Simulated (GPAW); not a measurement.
An input for GPAW 26.7.0 (BP (F-43m)):

```python
import json
import numpy as np
from gpaw.mpi import world
from gpaw.response.g0w0 import G0W0

gw = G0W0('full.gpw',
    filename='gw',
    kpts=[0, 12],
    bands=(2, 6),
    ecut=105,
    nbands=57,
    integrate_gamma='WS',
    ppa=True,
    xc='rALDA',
    fxc_mode='GWG')
gw.calculate()
res = {mode: {k: v for k, v in r.items() if k != 'sigma_eskwn'}
       for mode, r in gw.all_results.items()}

if world.rank == 0:
    with open('result.json', 'w') as f:
        json.dump(res, f, default=lambda x: x.tolist())
```

```sh
mpirun -n 4 gpaw python run.py
```

The stored states that it reads are on a 6×6×6 mesh. Symmetry: F-43m, No. 216, cubic system. The conventional cell has a = 4.538 Å, b = 4.538 Å, c = 4.538 Å, α = 90.00°, β = 90.00°, γ = 90.00°. B has 4 P at 1.97 Å nearest. P has 4 B at 1.97 Å nearest. Farther neighbours are not listed.

Question: How long will it take on 4 MPI ranks of Intel Xeon Platinum 8559C (Emerald Rapids), shared host, and how much memory?

It took 40 s; on shared hardware allow 20 s to 80 s. Peak host memory was 1.5 GiB.

The screening grows as filled bands × empty bands × pairs of k points, times the square of the screening basis for the matrix.

[Paths, hosts, dates, memory and timing lines, banners, echoed tables and standing remarks are left out of the program output.]

[Logs are printed without paths, hosts, clocks, repeated set-up lines and the standing remarks that a program may print on its own settings, such as how far it seeks lower states.]

[Runs of the session that timed out or met a known fault of the program may be left out.]

[Hosts, paths, dates, database ids (printed as entryN), source tags and the programs' standing remarks are cut or masked in the printed files.]
